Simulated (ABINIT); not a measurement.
# SiC (P6_3mc): G0W0 with ABINIT, start to end, part 3 of 3

How does a plane-wave GW calculation on SiC (P6_3mc) run from the first input to the gap?

ABINIT 10.8.3; PBE and many-body steps on it, plane waves. Known limits of the many-body steps: not at the basis limit; coarse k mesh.

So far. Step 3 (Bands along the symmetry lines): The gap is 2.022 eV, −0.004 eV from the run before at this level. Step 4 (Empty states on the mesh, 3×3×1 mesh, 233 bands): On this mesh the gap is 2.828 eV. The earlier step found 2.027 eV, so this mesh misses an edge.

## 5. Screening, 3×3×1 mesh, 213 bands, screening to 130.6 eV

The RPA dielectric matrix is built and inverted for each q.

This step: RPA screening on PBE, plane waves, norm-conserving pseudopotentials.

run.abi reads:

```
acell 3*1.0 Angstrom
rprim 
  3.076621010229 -0.000000000007 0.000000000000
  -1.538310505109 2.664431952678 0.000000000000
  0.000000000000 0.000000000000 15.098084320000
ntypat 2
znucl 14 6
natom 12
typat 1 1 1 1 1 1 2 2 2 2 2 2
xred 
  0.333333333333 0.666666666667 0.832986150000
  0.666666666667 0.333333333333 0.332986150000
  0.666666666667 0.333333333333 0.666500600000
  0.333333333333 0.666666666667 0.166500600000
  0.000000000000 0.000000000000 0.499729420000
  0.000000000000 0.000000000000 0.999729420000
  0.000000000000 0.000000000000 0.874366410000
  0.000000000000 0.000000000000 0.374366410000
  0.333333333333 0.666666666667 0.707996780000
  0.666666666667 0.333333333333 0.207996780000
  0.666666666667 0.333333333333 0.541521640000
  0.333333333333 0.666666666667 0.041521640000
pp_dirpath "pseudos"
pseudos "Si.upf, C.upf"
ecut 37
ngkpt 3 3 1
nshiftk 1
shiftk 0 0 0
kptopt 1
chksymbreak 0
istwfk *1
occopt 1
irdwfk 1
optdriver 3
nband 213
ecuteps 4.8
inclvkb 2
awtr 1
symchi 1
indata_prefix "in"
outdata_prefix "out"
tmpdata_prefix "tmp"
```

Started as:

```
$ OMP_NUM_THREADS=1 mpirun -n 8 abinit run.abi > log
```

Numbers of over 12 decimals in the logs are rounded to 6 here.

What it wrote:

```text
.Version 10.8.3 of ABINIT. v10.8.2 released Aug 2026.

 Symmetries : space group P6_3 m c (#186); Bravais hP (primitive hexag.)
[... echo of the input left out ...]
== DATASET  1 ==================================================================
-   mpi_nproc: 8, omp_nthreads: 1 (-1 if OMP is not activated)

--- !DatasetInfo
iteration_state: {dtset: 1, }
dimensions: {natom: 12, nkpt: 3, mband: 213, nsppol: 1, nspinor: 1, nspden: 1, mpw: 9054, }
cutoff_energies: {ecut:  37.0, pawecutdg:  -1.0, }
electrons: {nelect:   4.80000000E+01, charge:   0.00000000E+00, occopt:   1.00000000E+00, tsmear:   1.00000000E-02, }

 SCREENING: Calculation of the susceptibility and dielectric matrices

 Based on a program developped by R.W. Godby, V. Olevano, G. Onida, and L. Reining.
 Incorporated in ABINIT by V. Olevano, G.-M. Rignanese, and M. Torrent.
.Using double precision arithmetic ; gwpc =  8

[... cell and pseudopotentials left out ...]
--------------------------------------------------------------------------------

 ==== K-mesh for the wavefunctions ====
 Number of points in the irreducible wedge :     3
[... list of points left out ...]
 Together with 12 symmetry operations and time-reversal symmetry
 yields     9 points in the full Brillouin Zone.

 ==== Q-mesh for the screening function ====
 Number of points in the irreducible wedge :     3
[... list of points left out ...]
 Together with 12 symmetry operations and time-reversal symmetry
 yields     9 points in the full Brillouin Zone.

 setmesh: FFT mesh size selected  =    20x   20x  108
          total number of points  =        43200

 vcoul_init : cutoff-mode = AUXILIARY_FUNCTION
 q-points for optical limit:   1
     1)      0.000010    0.000020    0.000030

- screening: taking advantage of time-reversal symmetry
- Maximum band index for partially occupied states nbvw = 24
- Remaining bands to be divided among processors   nbcw = 189
- Number of bands treated by each node ~23

 Number of electrons calculated from density =   48.0000; Expected =   48.0000
 average of density, n =  0.057470
 r_s =    1.6075
 omega_plasma =   23.1248 [eV]

 calculating chi0 at frequencies [eV] :
  1    0.000000E+00    0.000000E+00
  2    0.000000E+00    2.312478E+01

--------------------------------------------------------------------------------
  q-point number  1        q = ( 0.000000, 0.000000, 0.000000) [r.l.u.]
--------------------------------------------------------------------------------
[... chi0 elements left out ...]
 For q-point:  0.000010 0.000020 0.000030
  dielectric constant =   9.7784
  dielectric constant without local fields =  10.6824

  Average fulfillment of the sum rule on Im[epsilon] for q-point    1 :     85.83  [%]
[... wings left out ...]
  q-point number  2        q = ( 0.333333, 0.000000, 0.000000) [r.l.u.]
--------------------------------------------------------------------------------
[... chi0 elements left out ...]
  Average fulfillment of the sum rule on Im[epsilon] for q-point    2 :     80.98  [%]

 [... 1 further q-points ...]
```

Elapsed: 29 s, on 8 MPI ranks of Arm Neoverse V2, shared host; peak memory 2.4 GiB; 3.8 min of CPU time.

This step gave:

```yaml
eps_infinity_with_local_fields_on_this_mesh_along_the_program_s_q_direction: 9.778
the_same_without_local_fields: 10.68
plasma_frequency: 23.12 eV
plane_waves_in_the_screening_matrix: 407
```

Local fields lower ε∞ by 8 %. On a Γ-centred mesh this coarse the value itself is usually too large, while a short band sum pulls it down.

## 6. Self-energy, 3×3×1 mesh, 213 bands, screening to 130.6 eV

The self-energy is evaluated for the states that the input lists, and the levels follow from it, in one-shot runs by the linearised quasiparticle equation.

This step: G0W0 on PBE, plane waves, norm-conserving pseudopotentials.

run.abi, as its differences from that of step 5:

```diff
@@ -33,8 +33,17 @@
 irdwfk 1
-optdriver 3
+optdriver 4
 nband 213
+gwcalctyp 0
+ecutsigx 37
+symsigma 1
+nkptgw 2
+kptgw 
+  0.0000000000 0.0000000000 0.0000000000
+  0.3333333333 0.0000000000 0.0000000000
+bdgw 
+  23 26
+  23 26
 ecuteps 4.8
-inclvkb 2
-awtr 1
-symchi 1
+irdscr 1
+ppmodel 1
 indata_prefix "in"
```

What it wrote:

```text
.Version 10.8.3 of ABINIT. v10.8.2 released Aug 2026.

 Symmetries : space group P6_3 m c (#186); Bravais hP (primitive hexag.)
[... echo of the input left out ...]
== DATASET  1 ==================================================================
-   mpi_nproc: 8, omp_nthreads: 1 (-1 if OMP is not activated)

--- !DatasetInfo
iteration_state: {dtset: 1, }
dimensions: {natom: 12, nkpt: 3, mband: 213, nsppol: 1, nspinor: 1, nspden: 1, mpw: 9054, }
cutoff_energies: {ecut:  37.0, pawecutdg:  -1.0, }
electrons: {nelect:   4.80000000E+01, charge:   0.00000000E+00, occopt:   1.00000000E+00, tsmear:   1.00000000E-02, }

 SIGMA: Calculation of the GW corrections

 Based on a program developped by R.W. Godby, V. Olevano, G. Onida, and L. Reining.
 Incorporated in ABINIT by V. Olevano, G.-M. Rignanese, and M. Torrent.
.Using double precision arithmetic ; gwpc =  8

[... cell and pseudopotentials left out ...]
--------------------------------------------------------------------------------

 ==== K-mesh for the wavefunctions ====
 Number of points in the irreducible wedge :     3
[... list of points left out ...]
 Together with 12 symmetry operations and time-reversal symmetry
 yields     9 points in the full Brillouin Zone.

 ==== Q-mesh for screening function ====
 Number of points in the irreducible wedge :     3
[... list of points left out ...]
 Together with 12 symmetry operations and time-reversal symmetry
 yields     9 points in the full Brillouin Zone.

 vcoul_init : cutoff-mode = AUXILIARY_FUNCTION
 q-points for optical limit:   1
     1)      0.000010    0.000020    0.000030
 setmesh: FFT mesh size selected  =    27x   27x  160
          total number of points  =       116640

 Number of electrons calculated from density =   48.0000; Expected =   48.0000
 average of density, n =  0.057470
 r_s =    1.6075
 omega_plasma =   23.1248 [eV]

 === KS Band Gaps ===
  >>>> For spin  1
   Minimum direct gap =   3.6536 [eV], located at k-point      :   0.3333  0.0000  0.0000
   Fundamental gap    =   2.8282 [eV], Top of valence bands at :   0.0000  0.0000  0.0000
                                       Bottom of conduction at :   0.3333  0.0000  0.0000
 SIGMA fundamental parameters:
 PLASMON POLE MODEL  1
 number of plane-waves for SigmaX                 8941
 number of plane-waves for SigmaC and W            407
 number of plane-waves for wavefunctions          8941
 number of bands                                   213
 number of independent spin polarizations            1
 number of spinorial components                      1
 number of k-points in IBZ                           3
 number of q-points in IBZ                           3
 number of symmetry operations                      12
 number of k-points in BZ                            9
 number of q-points in BZ                            9
 number of frequencies for dSigma/dE                 9
 frequency step for dSigma/dE [eV]                0.25
 number of omega for Sigma on real axis              0
 max omega for Sigma on real axis  [eV]           0.00
 zcut for avoiding poles [eV]                     0.10

 EPSILON^-1 parameters (SCR file):
 dimension of the eps^-1 matrix on file            407
 dimension of the eps^-1 matrix used               407
 number of plane-waves for wavefunctions          8941
 number of bands                                   213
 number of q-points in IBZ                           3
 number of frequencies                               2
 number of real frequencies                          1
 number of imag frequencies                          1

 matrix elements of self-energy operator (all in [eV])

 Perturbative Calculation

--- !SelfEnergy_ee
iteration_state: {dtset: 1, }
kpoint     : [   0.000,    0.000,    0.000, ]
spin       : 1
KS_gap     :    5.203
QP_gap     :    6.064
Delta_QP_KS:    0.861
data: !SigmaeeData |
     Band     E0 <VxcDFT>   SigX SigC(E0)      Z dSigC/dE  Sig(E)    E-E0       E
       23   6.915 -15.016 -18.354   2.897   0.791  -0.265 -15.365  -0.348   6.566
       24   6.915 -15.016 -18.354   2.897   0.791  -0.265 -15.365  -0.348   6.566
       25  12.118 -12.104  -6.525  -4.939   0.802  -0.248 -11.591   0.513  12.631
       26  12.288 -12.048  -6.439  -4.980   0.801  -0.248 -11.544   0.504  12.791

--- !SelfEnergy_ee
iteration_state: {dtset: 1, }
kpoint     : [   0.333,    0.000,    0.000, ]
spin       : 1
KS_gap     :    3.654
QP_gap     :    4.407
Delta_QP_KS:    0.753
data: !SigmaeeData |
     Band     E0 <VxcDFT>   SigX SigC(E0)      Z dSigC/dE  Sig(E)    E-E0       E
       23   5.831 -14.388 -17.676   2.735   0.792  -0.263 -14.825  -0.437   5.393
       24   6.089 -14.661 -18.246   2.998   0.789  -0.267 -15.124  -0.463   5.626
       25   9.743 -10.729  -5.997  -4.375   0.814  -0.228 -10.439   0.290  10.033
       26   9.831 -10.679  -5.901  -4.404   0.814  -0.228 -10.375   0.304  10.135

== END DATASET(S) ==============================================================
================================================================================

 -outvars: echo values of variables after computation  --------
           etotal      0.0000000000E+00
            nband         213
             nkpt           3
          spgroup         186
 [... the other variables as echoed above ...]

 Calculation completed.
```

It took 11 s on 8 MPI ranks; peak memory 1.5 GiB.

Numbers from this step:

```
G0W0 gap on the points computed              : 3.467 eV
starting gap on the mesh                     : 2.828 eV
k of the valence top                         : 0, 0, 0
k of the conduction bottom                   : 0.3333, 0, 0
Z at the valence top                         : 0.791
Z at the conduction bottom                   : 0.814
least direct G0W0 gap on the computed points : 4.407 eV
```

The gap on the mesh goes from 2.83 eV to 3.47 eV, a correction of +0.64 eV. The start differs from the 2.03 eV found before because the two sample other k points.

Limits: finite bands, cutoff and mesh; coarse k mesh. v1 is the top filled band, c1 the lowest empty one. The levels before and after the correction (eV, zero at the valence-band top of each column):

|  | conduction bottom | valence top |
| --- | --- | --- |
| Kohn-Sham | 2.83 | 0.00 |
| G0W0 | 3.47 | 0.00 |

|  | level | energy (eV) |
| --- | --- | --- |
| Kohn-Sham | Γ v2-v1 | 0.000 |
| Kohn-Sham | Γ c1 | 5.203 |
| Kohn-Sham | Γ c2 | 5.373 |
| Kohn-Sham | (0.333 0 0) v2 | -1.084 |
| Kohn-Sham | (0.333 0 0) v1 | -0.826 |
| Kohn-Sham | (0.333 0 0) c1 | 2.828 |
| Kohn-Sham | (0.333 0 0) c2 | 2.916 |
| G0W0 | Γ v2-v1 | 0.000 |
| G0W0 | Γ c1 | 6.065 |
| G0W0 | Γ c2 | 6.225 |
| G0W0 | (0.333 0 0) v2 | -1.173 |
| G0W0 | (0.333 0 0) v1 | -0.940 |
| G0W0 | (0.333 0 0) c1 | 3.467 |
| G0W0 | (0.333 0 0) c2 | 3.569 |

## 7. Where the time went

Times are wall times on the hardware named with each run, good to a factor of about two.

| step | time | share | memory (GiB) |
| --- | --- | --- | --- |
| ground state | 26 s | 17 % | 0.82 |
| bands along the symmetry lines | 30 s | 19 % | 0.77 |
| empty states on the mesh | 61 s | 39 % | 0.39 |
| screening | 29 s | 18 % | 2.4 |
| self-energy | 11 s | 7 % | 1.5 |

## 8. What came out

```json
{
  "PBE gap": "2.02 eV, indirect",
  "G0W0 gap on the mesh": "3.47 eV",
  "G0W0 gap over the zone (rigid shift)": "2.66 eV",
  "GW settings": "3×3×1 mesh, 213 bands, screening to 130.6 eV, Godby-Needs plasmon pole",
  "known limits": "not at the basis limit; coarse k mesh"
}
```

G0W0 moves the gap on the mesh from 2.83 eV to 3.47 eV (+0.64 eV), with Z of 0.79 and 0.81 at the edges. The mesh misses the band edges by 0.81 eV in all; a rigid shift gives 2.66 eV for the zone. Local fields lower the RPA ε∞ on this mesh from 10.68 to 9.78; a Γ-centred mesh this coarse tends to raise both, most where the direct gap is narrow, while a short band sum lowers them. Only 2 of the mesh's irreducible points were corrected, so a valley elsewhere could overtake. The dearest step here is «empty states on the mesh». Against experiment, by G0W0@PBE: the gap of 2.66 eV lies −0.37 eV from the measured 3.03 eV (indirect, quoted 2018); the gap of 2.66 eV lies −0.34 eV from the measured 3 eV (optical, 2017); the gap of 2.66 eV lies −0.36 eV from the measured 3.02 eV (kind not stated, quoted 2020). An exciton line or allowed optical edge lies below the quasiparticle gap by the binding energy; a forbidden edge can push the onset above it. The calculation has static nuclei and no excitons; a measured gap holds zero-point and thermal motion, which mostly lowers it. Bands and cutoff are finite, so the gap is not at the basis limit. The miss can reach some tenths of an eV and take either sign; the mesh is an error of its own. In the G0W0 run levels were corrected at 2 k points alone, so a gap called «on the mesh» is the least over those, and an edge elsewhere would be missed. A denser mesh or path gives a starting gap of 2.02 eV: the GW mesh misses a band edge, so its gaps are not the fundamental one. The 3×3×1 mesh is coarse for this cell, which bears on the long-range parts of exchange and screening.

[Paths, hosts, dates, memory and timing lines, banners, echoed tables and standing remarks are left out of the program output.]

[Logs are printed without paths, hosts, clocks, repeated set-up lines and the standing remarks that a program may print on its own settings, such as how far it seeks lower states.]

[Runs of the session that timed out or met a known fault of the program may be left out.]

[Hosts, paths, dates, database ids (printed as entryN), source tags and the programs' standing remarks are cut or masked in the printed files.]

[G0W0 gaps are taken among the corrected bands and points alone; a level outside them can change the order at an edge.]

[Where the unnamed code stands beside ABINIT at settings called matched, ABINIT's density can come from a denser mesh and the files from another edition; pairs whose starting gaps differed by over 0.03 eV were left out, so agreement reads better than it is.]
